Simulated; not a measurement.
# Magnetic state of EuGe3Pt from several starts

A self-consistent run ends on one state, which hangs on the start. Several orders of EuGe3Pt are therefore started and their energies compared.

Method: PBEsol; plane-wave spin-polarised DFT, collinear, default PAW files, self-consistent single point.

Report form: the programs' logs are mostly left out.

In doubt: couplings from runs with rigid moments are approximate, which bears on exchange couplings and what follows from them.

## (1) The structure

The structure is tetragonal, space group I4mm (No. 107). Conventional cell: a = 4.463 Å, b = 4.463 Å, c = 10.062 Å, α = 90.00°, β = 90.00°, γ = 90.00°. Nearest to Eu lie 12 Ge at 3.30 to 3.41 Å and 5 Pt at 3.49 to 3.55 Å. Nearest to Ge lie 1 Pt at 2.45 Å and 4 Ge at 2.68 Å and 4 Eu at 3.30 Å. Nearest to Ge lie 2 Pt at 2.49 Å and 6 Ge at 2.68 to 3.16 Å and 4 Eu at 3.31 to 3.41 Å. Nearest to Pt lie 5 Ge at 2.45 to 2.49 Å and 5 Eu at 3.49 to 3.55 Å. Farther neighbours are not listed.

As a file:

```cif
data_structure
_symmetry_space_group_name_H-M 'I4mm'
_symmetry_Int_Tables_number 107
_cell_length_a 4.4633
_cell_length_b 4.4633
_cell_length_c 10.0625
_cell_angle_alpha 90.000
_cell_angle_beta 90.000
_cell_angle_gamma 90.000
_cell_volume 200.46
loop_
_atom_site_label
_atom_site_type_symbol
_atom_site_symmetry_multiplicity
_atom_site_Wyckoff_symbol
_atom_site_fract_x
_atom_site_fract_y
_atom_site_fract_z
_atom_site_occupancy
Eu1 Eu 2 a 0.00000 0.00000 0.00000 1
Ge1 Ge 2 a 0.00000 0.00000 0.40450 1
Ge2 Ge 4 b 0.00000 0.50000 0.25688 1
Pt1 Pt 2 a 0.50000 0.50000 0.14751 1
```

## (2) Run 1 (ferro +)

The density is converged from the given moments; the state reached depends on that start.

All moments start parallel, the simplest order.

input.yaml

```yaml
crystal:
  lattice:
    - [-2.23165, 2.23165, 5.03125]
    - [2.23165, -2.23165, 5.03125]
    - [2.23165, 2.23165, -5.03125]
  atoms:
    - { symbol: Eu, position: [0.0, 0.0, 0.0], spin: 7.0 }
    - { symbol: Ge, position: [0.4045, 0.4045, 0.0] }
    - { symbol: Ge, position: [0.75688, 0.25688, 0.5] }
    - { symbol: Ge, position: [0.25688, 0.75688, 0.5] }
    - { symbol: Pt, position: [0.64751, 0.64751, 0.0] }
magnetization:
  spin_polarized: true
kpoints:
  mp_grid: { grid: [10, 10, 10] }
hamiltonian:
  xc: pbesol
scf:
  occupations: { method: fermi_dirac, width: 0.15 }
checkpoint:
  write: ground.run
  compress: false
  write_wavefunctions: false
  write_every: 100000
```

Run with:

```bash
$ dft run input.yaml --threads 4 --pin off --max-ram 8192MiB --backend cpu --events-out ev --progress --plain --runs-dir out
```

Wall time 37 s (4 threads of Arm Neoverse V2, shared host); peak memory 0.96 GiB; 2.4 min of CPU time.

Site moment by atom:

```
atom  site moment (μB)
 Eu1              6.70
 Ge2             -0.01
 Ge3             -0.01
 Ge4             -0.01
 Pt5             -0.02
```

The run ends ferromagnetic, with moments up to 6.70 μB.

## (3) Run 2 (antiferro q=(0,0,1/2) +−)

Wavevectors q are in fractions of the reciprocal vectors of the first cell as typed.

Now an order with opposed moments, at the same cutoff and smearing.

The cell is doubled to 10 atoms to hold this order.

input.yaml, the sections that differ from step 2:

```yaml
crystal:
  lattice:
    - [-2.23165, 2.23165, 5.03125]
    - [2.23165, -2.23165, 5.03125]
    - [4.4633, 4.4633, -10.0625]
  atoms:
    - { symbol: Eu, position: [0.0, 0.0, 0.0], spin: 7.0 }
    - { symbol: Eu, position: [0.0, 0.0, 0.5], spin: -7.0 }
    - { symbol: Ge, position: [0.4045, 0.4045, 0.0] }
    - { symbol: Ge, position: [0.4045, 0.4045, 0.5] }
    - { symbol: Ge, position: [0.75688, 0.25688, 0.25] }
    - { symbol: Ge, position: [0.75688, 0.25688, 0.75] }
    - { symbol: Ge, position: [0.25688, 0.75688, 0.25] }
    - { symbol: Ge, position: [0.25688, 0.75688, 0.75] }
    - { symbol: Pt, position: [0.64751, 0.64751, 0.0] }
    - { symbol: Pt, position: [0.64751, 0.64751, 0.5] }
kpoints:
  mp_grid: { grid: [10, 10, 5] }
# magnetization, hamiltonian, scf, checkpoint: as in step 2
```

Elapsed: 89 s, on 4 threads; peak memory 2.3 GiB; 5.7 min of CPU time.

Site moment by atom:

```csv
atom,site moment (μB)
Eu1,6.71
Eu2,-6.71
Ge3,0.00
Ge4,0.00
Ge5,0.00
Ge6,0.00
Ge7,0.00
Ge8,0.00
Pt9,0.00
Pt10,0.00
```

The run ends antiferromagnetic, with moments up to 6.71 μB, 0.126 meV an atom above the first run in free energy.

## (4) Start 3: antiferro q=(0,1/2,0) +−

A self-consistent run from these starting moments shows which magnetic state they lead to.

The cell is doubled to 10 atoms to hold this order.

This run holds the same structure in another cell (b 5.939 → 11.878 Å, c 11.878 → 5.939 Å).

input.yaml, the sections that differ from step 3:

```yaml
crystal:
  lattice:
    - [-2.23165, 2.23165, 5.03125]
    - [4.4633, -4.4633, 10.0625]
    - [2.23165, 2.23165, -5.03125]
  atoms:
    - { symbol: Eu, position: [0.0, 0.0, 0.0], spin: 7.0 }
    - { symbol: Eu, position: [0.0, 0.5, 0.0], spin: -7.0 }
    - { symbol: Ge, position: [0.4045, 0.20225, 0.0] }
    - { symbol: Ge, position: [0.4045, 0.70225, 0.0] }
    - { symbol: Ge, position: [0.75688, 0.12844, 0.5] }
    - { symbol: Ge, position: [0.75688, 0.62844, 0.5] }
    - { symbol: Ge, position: [0.25688, 0.37844, 0.5] }
    - { symbol: Ge, position: [0.25688, 0.87844, 0.5] }
    - { symbol: Pt, position: [0.64751, 0.323755, 0.0] }
    - { symbol: Pt, position: [0.64751, 0.823755, 0.0] }
kpoints:
  mp_grid: { grid: [10, 5, 10] }
# magnetization, hamiltonian, scf, checkpoint: as in step 3
```

Wall time 2.5 min (4 threads); peak memory 3.2 GiB; 9.7 min of CPU time.

Site moment by atom:

| atom | site moment (μB) |
| --- | --- |
| Eu1 | 6.71 |
| Eu2 | -6.71 |
| Ge3 | 0.00 |
| Ge4 | 0.00 |
| Ge5 | 0.00 |
| Ge6 | 0.00 |
| Ge7 | 0.00 |
| Ge8 | 0.00 |
| Pt9 | 0.00 |
| Pt10 | 0.00 |

The run ends antiferromagnetic, with moments up to 6.71 μB, 0.182 meV an atom below the first run in free energy.

## (5) Start 4: antiferro q=(1/2,1/2,1/2) +−

This order needs a doubled cell of 10 atoms.

This run holds the same structure in another cell (a 5.939 → 11.878 Å, b 11.878 → 10.062 Å, c 5.939 → 4.463 Å, α 135.9 → 90.0°, β 135.9 → 67.9°, γ 64.2 → 32.1°).

input.yaml, the sections that differ from step 4:

```yaml
crystal:
  lattice:
    - [-4.4633, 4.4633, 10.0625]
    - [0.0, 0.0, 10.0625]
    - [0.0, 4.4633, 0.0]
  atoms:
    - { symbol: Eu, position: [0.0, 0.0, 0.0], spin: 7.0 }
    - { symbol: Eu, position: [0.5, 0.0, 0.0], spin: -7.0 }
    - { symbol: Ge, position: [0.0, 0.4045, 0.0] }
    - { symbol: Ge, position: [0.5, 0.4045, 0.0] }
    - { symbol: Ge, position: [0.0, 0.25688, 0.5] }
    - { symbol: Ge, position: [0.5, 0.25688, 0.5] }
    - { symbol: Ge, position: [0.5, 0.75688, 0.5] }
    - { symbol: Ge, position: [0.0, 0.75688, 0.5] }
    - { symbol: Pt, position: [0.0, 0.64751, 0.0] }
    - { symbol: Pt, position: [0.5, 0.64751, 0.0] }
kpoints:
  mp_grid: { grid: [5, 10, 10] }
# magnetization, hamiltonian, scf, checkpoint: as in step 4
```

Wall time 66 s (4 threads); peak memory 1.7 GiB; 4.3 min of CPU time.

The run ends antiferromagnetic, with moments up to 6.71 μB, 0.666 meV an atom below the first run in free energy.

## (6) The states side by side

Lowest of the starts tried; no proof of the ground state. Ranking, by row:

| typed order | final state | order kept | energy over the lowest (meV an atom) | energy (meV a magnetic atom) | largest moment (μB) | net moment (μB a cell) | atoms |
| --- | --- | --- | --- | --- | --- | --- | --- |
| antiferro q=(1/2,1/2,1/2) +- | antiferromagnetic | yes | 0 | 0 | 6.711 | 0 | 10 |
| antiferro q=(0,1/2,0) +- | antiferromagnetic | yes | 0.484 | 2.42 | 6.708 | 0 | 10 |
| ferro + | ferromagnetic | yes | 0.666 | 3.331 | 6.7 | 6.736 | 5 |
| antiferro q=(0,0,1/2) +- | antiferromagnetic | yes | 0.793 | 3.963 | 6.706 | 0 | 10 |

## (7) Against a Heisenberg model

Couplings from a run on the lowest state (rigid moments), the nearest shells, then any above a tenth of the largest J:

```csv
pair,distance (Å),mean J (meV),range within the shell (meV)
Eu–Eu,4.46,0.307,0
Eu–Eu,5.94,0.00964,0
Eu–Eu,6.31,-0.0605,0
Eu–Eu,8.67,-0.0412,0
Eu–Eu,8.93,-0.00672,0
Eu–Eu,9.98,-0.0203,0
Eu–Eu,10.06,0.112,0
Eu–Eu,10.72,-0.0565,0
```

With E = −Σ J e·e over ordered pairs, summed pair by pair out to 11.01 Å, the orders cost (meV a magnetic atom):

```csv
typed order,self-consistent,from the couplings
"antiferro q=(1/2,1/2,1/2) +-",0.0,0.0
"antiferro q=(0,1/2,0) +-",2.4,2.2
ferro +,3.3,2.1
"antiferro q=(0,0,1/2) +-",4.0,3.5
```

## (8) Outcome

```json
{
  "lowest state found": "antiferromagnetic (typed antiferro q=(1/2,1/2,1/2) +−)",
  "largest site moment in that state": "6.71 μB",
  "net moment a cell in that state": "0 μB",
  "next state": "antiferromagnetic, 2.42 meV a magnetic atom higher"
}
```

In words: Of the runs that finished, the antiferromagnetic state from the start «antiferro q=(1/2,1/2,1/2) +−» lies lowest, with moments up to 6.71 μB, 2.4 meV a magnetic atom below the next, another antiferromagnetic state. The moments on Eu change by no more than 1 % between the orders, so they keep their size. The couplings rank the orders otherwise than the self-consistent runs; why was not tested. These are free energies at a smearing of 0.15 eV; extrapolated to zero width the step to the next state is 3.28 meV a magnetic atom.

To bear in mind: Only free energies at a smearing of 0.15 eV are compared; with states at the Fermi level the differences shift at zero width. Only 4 distinct collinear end states were compared; further patterns, canted and longer-period orders are not in the ranking. The cell is a database entry; whether it is the phase that this substance takes at low temperature was not checked, so the results belong to this structure alone. Without a U the 4f levels lie too near the Fermi level, which distorts moments, couplings and any orbital moment. The 4f shell is half filled, so it carries no orbital moment to first order.

[Logs and program files are shortened in this print: banners, set-up blocks, solver, clock and traceback lines can be left out without a mark of their own.]

[Logs are printed without paths, hosts, clocks, repeated set-up lines and the standing remarks that a program may print on its own settings, such as how far it seeks lower states.]

[Hosts, paths, dates, database ids (printed as entryN), source tags and the programs' standing remarks are cut or masked in the printed files.]

[Where a cell is said to come from a database of computed structures, the database is the Materials Project.]
